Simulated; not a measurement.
# Tc of TmGa3 (Pm-3m) from its phonons, part 2 of 2

Aim: the phonon-mediated transition temperature of TmGa3 (Pm-3m) at ambient pressure, over a range of μ*. The cell shown first is a relaxed one, from steps not shown here.

DFT PBEsol, scalar-relativistic, plane waves, PAW, the trivalent lanthanide norm-conserving with 4f in the core.

So far, log mean phonon energy ħω_log (meV): step 2 (coupling and resistivity: q 2×2×2, k 6×6×6, scattering 8×8×8) 13.

## Step 3: Electron–phonon run: q 2×2×2, k 6×6×6, scattering 12×12×12

The next rung changes the scattering mesh, which samples the Fermi surface.

The input, input.yaml:

```yaml
crystal:
  lattice:
    - [4.1619358433, 0.0, 0.0]
    - [0.0, 4.1619358433, 0.0]
    - [0.0, 0.0, 4.1619358433]
  atoms:
    - { symbol: Tm, position: [0.0, 0.0, 0.0] }
    - { symbol: Ga, position: [0.0, 0.5, 0.5] }
    - { symbol: Ga, position: [0.5, 0.0, 0.5] }
    - { symbol: Ga, position: [0.5, 0.5, 0.0] }
kpoints:
  mp_grid: { grid: [6, 6, 6] }
hamiltonian:
  xc: pbesol
  pseudopotentials:
    kind: paw
    paw: { Tm: "pseudopotentials/pbe/nc/lanthanide_3plus/Tm.nc.paw" }
scf:
  occupations: { method: methfessel_paxton, width: 0.2 }
output:
  eigenvalues: true
phonons:
  method: dfpt
  qmesh: [2, 2, 2]
  temperatures: { t_max: 1000, t_step: 50 }
  qpath:
    path:
      - [[0.0, 0.0, 0.0], [0.0, 0.5, 0.0], [0.5, 0.5, 0.0], [0.0, 0.0, 0.0], [0.5, 0.5, 0.5], [0.0, 0.5, 0.0]]
      - [[0.5, 0.5, 0.5], [0.5, 0.5, 0.0]]
    npoints: 10
  electrical_resistivity:
    mesh: [12, 12, 12]
    temperatures: [20.0, 50.0, 77.0, 100.0, 150.0, 200.0, 300.0, 400.0, 600.0, 800.0]
  superconductivity: { mesh: [12, 12, 12] }
```

Launch:

```sh
dft run input.yaml --threads 4 --pin off --max-ram 10240MiB --backend cpu --events-out ev --progress --plain --runs-dir out
```

Numbers of over 12 decimals in the logs are rounded to 6 here.

What it wrote:

```text
[...]
Crystal: 4 atoms, lattice volume = 72.092 Å³
Basis set: ecut = 680.284656 eV, 2945 PW (Γ), exchange–correlation on 72×72×72 points (8 copies of the dense FFT grid, shifted against one another)
Bands: 30, of which v1, the nominal top of the filled ones, is band 25 counted from 1 (24 counted from 0)
Symmetry: 48 space group operations
k-points: 20 of 216
[...]
SCF iter   1: F=—  HF=-12477.758770 eV  |F-HF|=—  |Δ(HF+E_count)|=         —  Δρ=4.41e-2  dr2=2.69e0  ethr=3.10e-3  ⟨swp⟩=5.3  Hψ=2370  notcnv=0
[...]
SCF iter  10: F=-12476.839995 eV  HF=-12476.839995 eV  |F-HF|=3.64e-12  |Δ(HF+E_count)|=  9.28e-11  S|Δr|=    0.00e0  Δρ=8.47e-8  dr2=4.63e-12  ethr=1.00e-12  ⟨swp⟩=7.8  Hψ=4032  notcnv=0
[...]
SCF 1 converged in 10 iterations: F = -12476.839995 eV  dr2 = 4.63e-12
[...]
SCF iter   2: F=-12476.839995 eV  HF=-12476.839995 eV  |F-HF|=5.46e-12  |Δ(HF+E_count)|=   1.96e-7  S|Δr|=    0.00e0  Δρ=9.71e-8  dr2=4.09e-12  ethr=1.00e-12  ⟨swp⟩=6.7  Hψ=3096  notcnv=0
SCF 2 converged in 2 iterations: F = -12476.839995 eV  dr2 = 4.09e-12
[...]
NSCF: frozen V_eff on 20 k-points
[...]
SCF iter   1: F=—  HF=-12477.758770 eV  |F-HF|=—  |Δ(HF+E_count)|=         —  Δρ=4.41e-2  dr2=2.69e0  ethr=3.10e-3  ⟨swp⟩=5.3  Hψ=2370  notcnv=0
[...]
SCF iter  10: F=-12476.839995 eV  HF=-12476.839995 eV  |F-HF|=3.64e-12  |Δ(HF+E_count)|=  9.28e-11  S|Δr|=    0.00e0  Δρ=8.46e-8  dr2=4.62e-12  ethr=1.00e-12  ⟨swp⟩=3.0  Hψ=2416  notcnv=0
SCF 3 converged in 10 iterations: F = -12476.839995 eV  dr2 = 4.62e-12
[...]
SCF converged after 10 iterations
[...]
Free energy (F): -12476.839995 eV
[...]
Internal energy: -12476.843594 eV  (E = F + TS)
E sigma→0 (E₀):  -12476.840895 eV
Entropy (-TS):   0.003599 eV (0.900 meV/atom)
Fermi energy:    12.118205 eV
[...]
--- Band table (eV; the first three rows and the last of 20) ---
  k-point 0: bands = [... 21 lower, 8.6167, 10.4537, 10.4537, 10.4537, 14.8599, 14.8599, 14.8599, 15.0460, ... 1 higher]
  k-point 1: bands = [... 21 lower, 8.8348, 10.4446, 10.4446, 11.3103, 14.2357, 14.2357, 14.2664, 14.9171, ... 1 higher]
  k-point 2: bands = [... 21 lower, 9.4959, 10.3794, 10.3794, 12.2202, 12.7319, 13.8352, 13.8352, 15.0395, ... 1 higher]
  k-point 19: bands = [... 21 lower, 6.2668, 7.7842, 9.6360, 9.6360, 9.6360, 14.2690, 16.4930, 16.4930, ... 1 higher]
[...]
ASR residual: 1.356e-4 → 0.000e0 eV/Å²; symmetrization residual: 2.310e-7 eV/Å²
  ASR residual per site (eV/Å²): 1.36e-4 1.21e-5 1.21e-5 1.21e-5
[...]
--- Phonons (arbitrary-q DFPT): 4 irreducible q on the 2×2×2 mesh ---
[...]
interpolated dispersion: 62 rows × 12 modes
[...]
--- Electrical resistivity: potentials and phonons of a 2×2×2 supercell ---
[...]
at the Fermi level of each mesh (of a tensor a third of its trace):
[...]
12×12×12                     0.7984              7.0792    0.5393    0.5450          12.915
          6×6×6                     0.7470              6.6518    0.4903    0.5043          13.098
          3×3×3                     0.9506              7.1891    0.5957    0.6089          13.785
  resistivity on the deck's mesh, µΩ·cm:
[...]
20.00     4.6449e-2              no     4.6449e-2     4.6449e-2     4.6449e-2       7.3885e-2         4.8113e-2
     50.00     9.0285e-1             yes     9.0285e-1     9.0285e-1     9.0285e-1        1.0620e0         8.8726e-1
     77.00      2.2055e0              no      2.2055e0      2.2055e0      2.2055e0        2.3669e0          2.1803e0
    100.00      3.3620e0              no      3.3620e0      3.3620e0      3.3620e0        3.5036e0          3.3438e0
    150.00      5.7736e0              no      5.7736e0      5.7736e0      5.7736e0        5.8959e0          5.7792e0
    200.00      8.0639e0              no      8.0639e0      8.0639e0      8.0638e0        8.1957e0          8.0910e0
    300.00      1.2466e1              no      1.2466e1      1.2466e1      1.2466e1        1.2649e1          1.2530e1
    400.00      1.6749e1              no      1.6749e1      1.6749e1      1.6749e1        1.7002e1          1.6846e1
    600.00      2.5135e1              no      2.5135e1      2.5135e1      2.5135e1        2.5567e1          2.5288e1
    800.00      3.3376e1              no      3.3376e1      3.3376e1      3.3376e1        3.4035e1          3.3577e1
[...]
vibrations of 8 cells: unjudged by the run; compare a larger repeat
[...]
--- Superconductivity: potentials and phonons of a 2×2×2 supercell ---
           mesh         λ    ħω_log (meV)  μ* declared at (meV)
       12×12×12    0.5393          12.915               14.903
          6×6×6    0.4903          13.098               15.030
          3×3×3    0.5957          13.785               15.321
  λ by the species' shares of the modes' patterns: Tm 0.1422, Ga 0.3972
[...]
0.08      3.085         3.168         2.949         2.945         3.000         2.996          2.995
      0.10      2.419         2.478         2.247         2.244         2.297         2.294          2.294
      0.12      1.833         1.874         1.654         1.653         1.702         1.700          1.700
      0.13      1.571         1.605         1.399         1.397         1.444         1.442          1.443
      0.14      1.331         1.359         1.169         1.168         1.213         1.211          1.211
      0.16      0.918         0.935         0.786         0.785         0.825         0.823          0.824
      0.20      0.351         0.356         0.292         0.290         0.318         0.317          0.317
[...]
vibrations of 8 cells: unjudged by the run; compare a larger repeat
[...]
```

The job ended after 5.1 min (4 threads of Arm Neoverse V1, shared host; peak memory 2.9 GiB).

Numbers from this step:

| Property | Result |
| --- | --- |
| resistivity at 300 K | 12.47 μΩ cm |
| coupling constant λ | 0.5393 |
| density of states at the Fermi level | 0.7984 states/eV a spin and cell |
| log mean phonon energy ħω_log | 12.92 meV |
| transport coupling constant λ_tr | 0.545, 0.545, 0.545 (xx, yy, zz) |
| Drude plasma energy | 7.079, 7.079, 7.079 eV (xx, yy, zz) |
| resistivity times mean free path | 9.747, 9.747, 9.747 × 10⁻¹⁶ Ω m² (xx, yy, zz) |
| second-moment phonon energy ħω₂ | 14.90 meV |

Transition temperatures:

```
  μ*  McMillan Tc (K)  Allen–Dynes Tc (K)  isotropic Fermi-surface Tc (K)  isotropic full bandwidth Tc (K)  anisotropic Fermi-surface Tc (K)  anisotropic full bandwidth Tc (K)  anisotropic narrow window Tc (K)
0.08             3.09                3.17                            2.95                             2.94                                 3                                  3                                 3
 0.1             2.42                2.48                            2.25                             2.24                               2.3                               2.29                              2.29
0.12             1.83                1.87                            1.65                             1.65                               1.7                                1.7                               1.7
0.13             1.57                 1.6                             1.4                              1.4                              1.44                               1.44                              1.44
0.14             1.33                1.36                            1.17                             1.17                              1.21                               1.21                              1.21
0.16            0.918               0.935                           0.786                            0.785                             0.825                              0.823                             0.824
 0.2            0.351               0.356                           0.292                             0.29                             0.318                              0.317                             0.317
```

Table of Eliashberg function α²F by phonon energy; read off at these points:

```
phonon energy (meV)     α²F  α²F tr
               0.10       0       0
               0.67       0       0
               1.44  1.0e-4  1.0e-4
               2.02  7.0e-4  5.0e-4
               2.79  0.0028   0.002
               3.37   0.005  0.0036
               4.14  0.0103  0.0078
               4.71  0.0194  0.0184
               5.29   0.031  0.0318
               6.06  0.0449  0.0453
               6.64  0.0566  0.0577
               7.41  0.0772  0.0803
               7.99   0.107   0.114
               8.76   0.128   0.137
               9.33   0.106   0.108
               9.91   0.171   0.201
              10.68   0.264   0.312
              11.07   0.410   0.489
              11.26   0.333   0.389
              12.03   0.304   0.313
              12.61   0.158   0.161
              13.38   0.283   0.293
              13.76   0.380   0.404
              13.95   0.239   0.258
              14.72   0.343   0.366
              14.91   0.354   0.363
              15.30   0.310   0.310
              15.88       0       0
              16.65  0.0748  0.0766
              17.23   0.126   0.120
              17.80   0.681   0.574
              17.99   0.498   0.428
              18.57   0.256   0.228
              19.34   0.111   0.113
              19.92   0.122   0.128
              20.50   0.216   0.214
              21.27   0.201   0.186
              21.84   0.254   0.230
              22.61   0.472   0.418
              22.81   0.480   0.417
              23.19   0.279   0.224
              23.96   0.061  0.0503
              24.54  0.0164  0.0172
```

Table of Eliashberg function α²F by phonon energy; read off at these points:

```
phonon energy (meV)     α²F      Tm      Ga
               0.10       0       0       0
               0.67       0       0       0
               1.44  1.0e-4  1.0e-4  1.0e-4
               2.02  7.0e-4  3.0e-4  4.0e-4
               2.79  0.0028  0.0012  0.0015
               3.37   0.005  0.0022  0.0028
               4.14  0.0103  0.0045  0.0058
               4.71  0.0194  0.0065  0.0129
               5.29   0.031  0.0082  0.0228
               6.06  0.0449  0.0112  0.0337
               6.64  0.0566  0.0132  0.0434
               7.41  0.0772  0.0165  0.0608
               7.99   0.107  0.0208  0.0859
               8.76   0.128  0.0251   0.103
               9.33   0.106   0.025  0.0806
               9.91   0.171  0.0768  0.0939
              10.68   0.264   0.125   0.139
              11.07   0.410   0.162   0.247
              11.26   0.333   0.126   0.207
              12.03   0.304  0.0922   0.211
              12.61   0.158  0.0555   0.103
              13.38   0.283   0.104   0.179
              13.76   0.380   0.117   0.263
              13.95   0.239  0.0698   0.170
              14.72   0.343   0.109   0.235
              14.91   0.354   0.107   0.248
              15.30   0.310  0.0428   0.267
              15.88       0       0       0
              16.65  0.0748  9.0e-4  0.0739
              17.23   0.126  0.0025   0.123
              17.80   0.681   0.005   0.676
              17.99   0.498  0.0075   0.491
              18.57   0.256   0.012   0.244
              19.34   0.111  0.0133  0.0976
              19.92   0.122  0.0082   0.114
              20.50   0.216  0.0282   0.188
              21.27   0.201  0.0475   0.154
              21.84   0.254  0.0738   0.181
              22.61   0.472   0.150   0.322
              22.81   0.480   0.155   0.325
              23.19   0.279  0.0902   0.189
              23.96   0.061  0.0192  0.0417
              24.54  0.0164  0.0053  0.0111
```

Anisotropic full-bandwidth solution, weighted at the Fermi level. Gaps:

```
 mu*  T (K)  mean gap (meV)  5 % (meV)  95 % (meV)  mean Z
 0.1  0.574           0.348      0.298       0.382    1.54
 0.1   1.15           0.333      0.285       0.366    1.54
 0.1   1.72            0.27      0.231       0.297    1.54
 0.1   2.06           0.183      0.157       0.201    1.54
0.13  0.361           0.217      0.182       0.242    1.54
0.13  0.721           0.208      0.174       0.231    1.54
0.13   1.08           0.168      0.141       0.187    1.54
0.13    1.3           0.114     0.0956       0.127    1.54
0.16  0.206           0.123        0.1       0.139    1.54
0.16  0.412           0.118     0.0959       0.133    1.54
0.16  0.617          0.0952     0.0776       0.108    1.54
0.16  0.741          0.0645     0.0526      0.0729    1.54
```

The dTc/da2F by phonon energy:

```
phonon energy (meV)  dTc/da2F (K/meV)
                  2                 -
                  3              4.62
                  4              4.05
                  5              3.60
                  6              3.23
                  7              2.94
                  8              2.68
                  9              2.46
                 10              2.28
                 11              2.12
                 12              1.97
                 13              1.85
                 14              1.74
                 15              1.63
                 16              1.54
                 17              1.46
                 18              1.39
                 19              1.32
                 20              1.26
                 21              1.19
                 22              1.14
                 23              1.09
                 24              1.05
```

The share of the Fermi-level states by lambda of a state:

```
lambda of a state  share of the Fermi-level states
           0.4110                           0.0061
           0.4210                                0
           0.4310                                0
           0.4410                           0.0303
           0.4510                           0.0074
           0.4610                           0.0562
           0.4710                            0.017
           0.4810                           0.0376
           0.4910                           0.0507
           0.5000                           0.0339
           0.5100                           0.0343
           0.5200                            0.038
           0.5300                           0.0213
           0.5400                           0.0449
           0.5500                            0.216
           0.5600                            0.192
           0.5700                           0.0657
           0.5800                           0.0248
           0.5900                            0.078
           0.6000                           0.0295
           0.6100                            0.013
           0.6200                                0
           0.6300                           1.0e-4
           0.6400                            0.003
```

For the log mean phonon energy ħω_log, step 2 gave 13 meV; this run, with scattering mesh 12×12×12, gives 12.9 meV.

## Step 4: What came out

```
meshes                                 : q 2×2×2, k 6×6×6, scattering 12×12×12
coupling constant λ                    : 0.539
log mean phonon energy ħω_log          : 12.9 meV
Allen–Dynes Tc at μ* = 0.1             : 2.48 K
Allen–Dynes Tc at μ* = 0.13            : 1.6 K
anisotropic Eliashberg Tc at μ* = 0.1  : 2.29 K
anisotropic Eliashberg Tc at μ* = 0.13 : 1.44 K
```

What this shows: In the last run (PBEsol, q 2×2×2, k 6×6×6, scattering 12×12×12), with λ = 0.54 and ħω_log = 12.9 meV, Tc at μ* = 0.13 is 1.6 K by McMillan's formula, 1.6 K by Allen and Dynes's and 1.4 K by the anisotropic Eliashberg equations. Raising μ* from 0.10 to 0.16 lowers the Allen–Dynes value from 2.5 to 0.94 K. The mean gap at a quarter of Tc gives 2Δ/k_B Tc = 3.50, against 3.53 in weak-coupling theory. The gap spreads from 0.18 to 0.24 meV over nine tenths of the Fermi surface. By the run's own test λ is not converged in the fine mesh: it moves by 9 % between the two finest, and by up to 27 % in the other runs. The run's transport test calls it not converged in the mesh; ρ(300 K) moves by 5 % in the component that moves most. Over the runs, λ takes the values 0.466 and 0.539, in the order shown. In this family the pairing and the mass enhancement may come from spin or valence fluctuations and not from phonons. μ* is a typed number, phonons are harmonic, and spin fluctuations are left out; at μ* = 0.13 McMillan's formula turns 1 % in λ into about 4.4 % in Tc.

[Logs are printed without paths, hosts, clocks, repeated set-up lines and the standing remarks that a program may print on its own settings, such as how far it seeks lower states.]

[Hosts, paths, dates, database ids (printed as entryN), source tags and the programs' standing remarks are cut or masked in the printed files.]
